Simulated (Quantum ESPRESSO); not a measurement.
# The valence band of MgSe as photoemission sees it, part 2 of 18

Wanted: projected DOS of MgSe, weighted into photoemission and X-ray emission spectra, at several levels of theory.

Quantum ESPRESSO 7.5; DFT, PBEsol, plane waves, ultrasoft GBRV pseudopotentials, scalar-relativistic (the session's first sound run).

So far. Step 2 (The base run: self-consistent run): At this level the gap is 1.77 eV on the k-mesh of the self-consistent run, which can miss the band edges.

The database entry behind the starting cell differs from later determinations by our own check (0.1 to 0.3 % short, probably kX units), so it need not match the best structure at ambient conditions.

### 3. The base run: levels for the DOS

The levels for the density of states are solved on the fixed potential, without another SCF cycle.

The input, nscf.in:

```
&control
  calculation = 'nscf'
  prefix = 'pes'
  outdir = './tmp'
  pseudo_dir = './pp'
  verbosity = 'high'
/
&system
  ibrav = 0
  nat = 2
  ntyp = 2
  ecutwfc = 40.0
  ecutrho = 200.0
  occupations = 'smearing'
  nbnd = 16
  smearing = 'fd'
  degauss = 0.00147
/
&electrons
  conv_thr = 1.2e-08
  mixing_beta = 0.5
  electron_maxstep = 120
  diago_full_acc = .true.
/
ATOMIC_SPECIES
Se 78.9710 se_pbesol_v1.uspp.F.UPF
Mg 24.3050 mg_pbesol_v1.4.uspp.F.UPF
CELL_PARAMETERS angstrom
 0.000000000 2.725500000 2.725500000
 2.725500000 0.000000000 2.725500000
 2.725500000 2.725500000 0.000000000
ATOMIC_POSITIONS crystal
Se 0.500000000 0.500000000 0.500000000
Mg 0.000000000 0.000000000 0.000000000
K_POINTS automatic
14 14 14 0 0 0
```

Started as:

```bash
> OMP_NUM_THREADS=1 mpirun -n 4 pw.x -nk 4 -in nscf.in > nscf.out
```

What it wrote:

```text
[banner, memory and clock lines left out]
Program PWSCF v.7.5 starts

          URL

     Atomic positions and unit cell read from directory:
     ./tmp/pes.save/

     Message from routine setup:
     using ibrav=0 with symmetry is DISCOURAGED, use correct ibrav instead

     G-vector sticks info

     bravais-lattice index     =            0
     lattice parameter (alat)  =       7.2838  a.u.
     unit-cell volume          =     273.2531 (a.u.)^3
     number of atoms/cell      =            2
     number of atomic types    =            2
     number of electrons       =        16.00
     number of Kohn-Sham states=           16
     kinetic-energy cutoff     =      40.0000  Ry
     charge density cutoff     =     200.0000  Ry
     Exchange-correlation= SLA  PW   PSX  PSC
                           (   1   4  10   8   0   0   0)

     celldm(1)=   7.283834  celldm(2)=   0.000000  celldm(3)=   0.000000
     celldm(4)=   0.000000  celldm(5)=   0.000000  celldm(6)=   0.000000

     crystal axes: (cart. coord. in units of alat)
               a(1) = (   0.000000   0.707107   0.707107 )
               a(2) = (   0.707107   0.000000   0.707107 )
               a(3) = (   0.707107   0.707107   0.000000 )

     reciprocal axes: (cart. coord. in units 2 pi/alat)
               b(1) = ( -0.707107  0.707107  0.707107 )
               b(2) = (  0.707107 -0.707107  0.707107 )
               b(3) = (  0.707107  0.707107 -0.707107 )

     PseudoPot. # 1 for Se read from file:
     ./pp/se_pbesol_v1.uspp.F.UPF
     Pseudo is Ultrasoft + core correction, Zval =  6.0
     Generated by new atomic code, or converted to UPF format
     Using radial grid of  877 points,  6 beta functions with:
                l(1) =   0
                l(2) =   0
                l(3) =   1
                l(4) =   1
                l(5) =   2
                l(6) =   2
     Q(r) pseudized with  8 coefficients,  rinner =    1.300   1.300   1.300
                                                       1.300   1.300

     PseudoPot. # 2 for Mg read from file:
     ./pp/mg_pbesol_v1.4.uspp.F.UPF
     Pseudo is Ultrasoft, Zval = 10.0
     Generated by new atomic code, or converted to UPF format
     Using radial grid of  821 points,  7 beta functions with:
                l(1) =   0
                l(2) =   0
                l(3) =   0
                l(4) =   1
                l(5) =   1
                l(6) =   2
                l(7) =   2
     Q(r) pseudized with  8 coefficients,  rinner =    1.200   1.200   1.200
                                                       1.200   1.200

     atomic species   valence    mass     pseudopotential
     Se                6.00    78.97100     Se( 1.00)
     Mg               10.00    24.30500     Mg( 1.00)

     48 Sym. Ops., with inversion, found

                                    s                        frac. trans.

      isym =  1     identity

 cryst.   s( 1) = (     1          0          0      )
                  (     0          1          0      )
                  (     0          0          1      )

 cart.    s( 1) = (  1.0000000 -0.0000000  0.0000000 )
                  ( -0.0000000  1.0000000  0.0000000 )
                  ( -0.0000000  0.0000000  1.0000000 )

      isym =  2     180 deg rotation - cart. axis [0,0,1]

 cryst.   s( 2) = (     0          1         -1      )
                  (     1          0         -1      )
                  (     0          0         -1      )

 cart.    s( 2) = ( -1.0000000  0.0000000  0.0000000 )
                  (  0.0000000 -1.0000000  0.0000000 )
                  (  0.0000000 -0.0000000  1.0000000 )

      isym =  3     180 deg rotation - cart. axis [0,1,0]

 cryst.   s( 3) = (     0         -1          1      )
                  (     0         -1          0      )
                  (     1         -1          0      )

 cart.    s( 3) = ( -1.0000000 -0.0000000 -0.0000000 )
                  (  0.0000000  1.0000000 -0.0000000 )
                  (  0.0000000  0.0000000 -1.0000000 )

      isym =  4     180 deg rotation - cart. axis [1,0,0]

 cryst.   s( 4) = (    -1          0          0      )
                  (    -1          0          1      )
                  (    -1          1          0      )

 cart.    s( 4) = (  1.0000000  0.0000000 -0.0000000 )
                  ( -0.0000000 -1.0000000 -0.0000000 )
                  ( -0.0000000 -0.0000000 -1.0000000 )

      isym =  5     180 deg rotation - cart. axis [1,1,0]

 cryst.   s( 5) = (    -1          0          1      )
[...]
cart.    s( 5) = ( -0.0000000  1.0000000 -0.0000000 )
[...]
isym =  6     180 deg rotation - cart. axis [1,-1,0]

 cryst.   s( 6) = (     0         -1          0      )
[...]
cart.    s( 6) = (  0.0000000 -1.0000000 -0.0000000 )
[...]
isym =  7      90 deg rotation - cart. axis [0,0,-1]

 cryst.   s( 7) = (     0          1          0      )
[...]
cart.    s( 7) = (  0.0000000  1.0000000  0.0000000 )
[...]
isym =  8      90 deg rotation - cart. axis [0,0,1]

 cryst.   s( 8) = (     1          0         -1      )
[...]
cart.    s( 8) = ( -0.0000000 -1.0000000  0.0000000 )
[...]
isym =  9     180 deg rotation - cart. axis [1,0,1]

 cryst.   s( 9) = (    -1          1          0      )
[...]
cart.    s( 9) = (  0.0000000  0.0000000  1.0000000 )
[...]
isym = 10     180 deg rotation - cart. axis [-1,0,1]

 cryst.   s(10) = (     0          0         -1      )
[...]
cart.    s(10) = ( -0.0000000  0.0000000 -1.0000000 )
[...]
isym = 11      90 deg rotation - cart. axis [0,1,0]

 cryst.   s(11) = (     0          0          1      )
[...]
cart.    s(11) = ( -0.0000000 -0.0000000  1.0000000 )
[...]
isym = 12      90 deg rotation - cart. axis [0,-1,0]

 cryst.   s(12) = (     1         -1          0      )
[...]
cart.    s(12) = (  0.0000000 -0.0000000 -1.0000000 )
[...]
isym = 13     180 deg rotation - cart. axis [0,1,1]

 cryst.   s(13) = (     1          0          0      )
[...]
cart.    s(13) = ( -1.0000000  0.0000000 -0.0000000 )
[...]
isym = 14     180 deg rotation - cart. axis [0,1,-1]

 cryst.   s(14) = (    -1          0          0      )
[...]
cart.    s(14) = ( -1.0000000 -0.0000000  0.0000000 )
[...]
isym = 15      90 deg rotation - cart. axis [-1,0,0]

[...]
9.7639  13.1380  13.7116  13.7116  14.9941  14.9941  16.7311  18.7888

     occupation numbers
     1.0000   1.0000   1.0000   1.0000   1.0000   1.0000   1.0000   1.0000
     0.0000   0.0000   0.0000   0.0000   0.0000   0.0000   0.0000   0.0000

          k = 0.1515 0.1515-0.1515 (  1167 PWs)   bands (ev):

   -68.8496 -35.8065 -35.8052 -35.8052  -6.4709   3.5788   5.8721   5.8721
    10.1254  13.4044  13.4044  13.4718  15.2798  15.2798  16.2624  20.5281

     occupation numbers
     1.0000   1.0000   1.0000   1.0000   1.0000   1.0000   1.0000   1.0000
     0.0000   0.0000   0.0000   0.0000   0.0000   0.0000   0.0000   0.0000

          k = 0.2020 0.2020-0.2020 (  1164 PWs)   bands (ev):

[...]
occupation numbers
[...]
k = 0.2525 0.2525-0.2525 (  1161 PWs)   bands (ev):

[...]
occupation numbers
[...]
k = 0.3030 0.3030-0.3030 (  1170 PWs)   bands (ev):

[...]
occupation numbers
[...]
k =-0.3536-0.3536 0.3536 (  1170 PWs)   bands (ev):

[...]
occupation numbers
[...]
k = 0.1010-0.0000 0.0000 (  1199 PWs)   bands (ev):

[...]
occupation numbers
[...]
k = 0.1515 0.0505-0.0505 (  1181 PWs)   bands (ev):

[...]
occupation numbers
[...]
k = 0.2020 0.1010-0.1010 (  1172 PWs)   bands (ev):

[...]
occupation numbers
[...]
k = 0.2525 0.1515-0.1515 (  1173 PWs)   bands (ev):

[...]
occupation numbers
[...]
k = 0.3030 0.2020-0.2020 (  1164 PWs)   bands (ev):

[...]
occupation numbers
[...]
k = 0.3536 0.2525-0.2525 (  1163 PWs)   bands (ev):

[...]
occupation numbers
[...]
k =-0.3030-0.4041 0.4041 (  1172 PWs)   bands (ev):

[...]
occupation numbers
[...]
k =-0.2525-0.3536 0.3536 (  1170 PWs)   bands (ev):

[...]
occupation numbers
[...]
k =-0.2020-0.3030 0.3030 (  1168 PWs)   bands (ev):

[...]
k =-0.1515-0.2525 0.2525 (  1172 PWs)   bands (ev):

[...]
k =-0.1010-0.2020 0.2020 (  1174 PWs)   bands (ev):

[...]
k =-0.0505-0.1515 0.1515 (  1170 PWs)   bands (ev):

[...]
k = 0.0000-0.1010 0.1010 (  1185 PWs)   bands (ev):

[...]
k = 0.2020-0.0000 0.0000 (  1179 PWs)   bands (ev):

[...]
k = 0.2525 0.0505-0.0505 (  1170 PWs)   bands (ev):

[...]
k = 0.3030 0.1010-0.1010 (  1170 PWs)   bands (ev):

[...]
k = 0.3536 0.1515-0.1515 (  1167 PWs)   bands (ev):

[...]
k = 0.4041 0.2020-0.2020 (  1167 PWs)   bands (ev):

[...]
k =-0.2525-0.4546 0.4546 (  1165 PWs)   bands (ev):

[...]
k =-0.2020-0.4041 0.4041 (  1164 PWs)   bands (ev):

[...]
k =-0.1515-0.3536 0.3536 (  1168 PWs)   bands (ev):

[...]
k =-0.1010-0.3030 0.3030 (  1161 PWs)   bands (ev):

[...]
k =-0.0505-0.2525 0.2525 (  1173 PWs)   bands (ev):

[...]
k =-0.0000-0.2020 0.2020 (  1167 PWs)   bands (ev):

[...]
k = 0.3030-0.0000 0.0000 (  1178 PWs)   bands (ev):

[...]
k = 0.3536 0.0505-0.0505 (  1172 PWs)   bands (ev):

[...]
k =-0.2020-0.5051 0.5051 (  1164 PWs)   bands (ev):

[...]
k =-0.1515-0.4546 0.4546 (  1167 PWs)   bands (ev):

[...]
k =-0.1010-0.4041 0.4041 (  1164 PWs)   bands (ev):

[...]
k = 0.4041-0.0000 0.0000 (  1182 PWs)   bands (ev):

[...]
k = 0.0000-0.4041 0.4041 (  1167 PWs)   bands (ev):

[...]
k = 0.5556 0.0505-0.0505 (  1172 PWs)   bands (ev):

[...]
k = 0.0000-0.5051 0.5051 (  1154 PWs)   bands (ev):

[...]
k = 0.6061-0.0000 0.0000 (  1170 PWs)   bands (ev):

[...]
k =-0.7071 0.0000 0.0000 (  1162 PWs)   bands (ev):

[...]
k = 0.2020 0.1010 0.0000 (  1176 PWs)   bands (ev):

[...]
k = 0.2525 0.1515-0.0505 (  1176 PWs)   bands (ev):

[...]
k = 0.3030 0.2020-0.1010 (  1167 PWs)   bands (ev):

[...]
k = 0.3536 0.2525-0.1515 (  1160 PWs)   bands (ev):

[...]
k = 0.3030 0.1010 0.0000 (  1168 PWs)   bands (ev):

[...]
k = 0.3536 0.1515-0.0505 (  1170 PWs)   bands (ev):

[...]
k = 0.4041 0.2020-0.1010 (  1168 PWs)   bands (ev):

[...]
k = 0.4041 0.1010-0.0000 (  1168 PWs)   bands (ev):

[...]
k = 0.4546 0.1515-0.0505 (  1168 PWs)   bands (ev):

[...]
k = 0.5051 0.1010 0.0000 (  1166 PWs)   bands (ev):

[...]
k = 0.0000-0.4041 0.5051 (  1162 PWs)   bands (ev):

[...]
k = 0.0000-0.5051 0.6061 (  1161 PWs)   bands (ev):

[...]
k =-0.7071 0.1010 0.0000 (  1166 PWs)   bands (ev):

[...]
k = 0.4041 0.2020 0.0000 (  1169 PWs)   bands (ev):

[...]
k =-0.1515-0.4546 0.6566 (  1169 PWs)   bands (ev):

[...]
k =-0.1010-0.4041 0.6061 (  1170 PWs)   bands (ev):

[...]
k =-0.0505-0.3536 0.5556 (  1171 PWs)   bands (ev):

[...]
k =-0.0000-0.3030 0.5051 (  1168 PWs)   bands (ev):

[...]
occupation numbers
[...]
k =-0.1010-0.5051 0.7071 (  1169 PWs)   bands (ev):

[...]
occupation numbers
[...]
k =-0.0505-0.4546 0.6566 (  1163 PWs)   bands (ev):

[...]
occupation numbers
[...]
k = 0.0000-0.4041 0.6061 (  1168 PWs)   bands (ev):

[...]
occupation numbers
[...]
k =-0.7071 0.2020-0.0000 (  1172 PWs)   bands (ev):

[...]
occupation numbers
[...]
k =-0.1010-0.4041 0.7071 (  1167 PWs)   bands (ev):

[...]
occupation numbers
[...]
k =-0.0505-0.3536 0.6566 (  1166 PWs)   bands (ev):

   -68.8495 -35.8075 -35.8073 -35.8063  -5.3771   2.5435   2.8714   3.8112
    10.6449  12.7004  13.7623  13.9675  18.4028  19.0932  21.4214  22.7138

     occupation numbers
     1.0000   1.0000   1.0000   1.0000   1.0000   1.0000   1.0000   1.0000
     0.0000   0.0000   0.0000   0.0000   0.0000   0.0000   0.0000   0.0000

          k =-0.7071 0.3030-0.0000 (  1160 PWs)   bands (ev):

   -68.8495 -35.8076 -35.8072 -35.8064  -5.3595   2.5323   3.0406   3.5841
    10.4136  12.8123  13.3473  14.4345  18.9378  19.4789  20.8668  22.5393

     occupation numbers
     1.0000   1.0000   1.0000   1.0000   1.0000   1.0000   1.0000   1.0000
     0.0000   0.0000   0.0000   0.0000   0.0000   0.0000   0.0000   0.0000

     the Fermi energy is     7.1777 ev
     (compare with:     7.1335 eV, computed in scf)

     XML data file, pseudopotentials, collected wavefunctions

                                        0.00s GPU  (    1667 calls)
```

Wall time 11 s (4 MPI ranks of Arm Neoverse V2, shared host).

This step gave:

```
Fermi energy : 7.178 eV
```

(Part 2 of 18 ends here.)

[Logs are printed without paths, hosts, clocks, repeated set-up lines and the standing remarks that a program may print on its own settings, such as how far it seeks lower states.]

[Hosts, paths, dates, database ids (printed as entryN), source tags and the programs' standing remarks are cut or masked in the printed files.]

[Maps of the electrostatic potential energy from the unnamed code leave out the sawtooth potential of an applied field or a dipole correction, so their vacuum need not be flat; work functions include it.]

[Peak lists hold at most the 14 tallest peaks of each spectrum; further lines can be left out.]
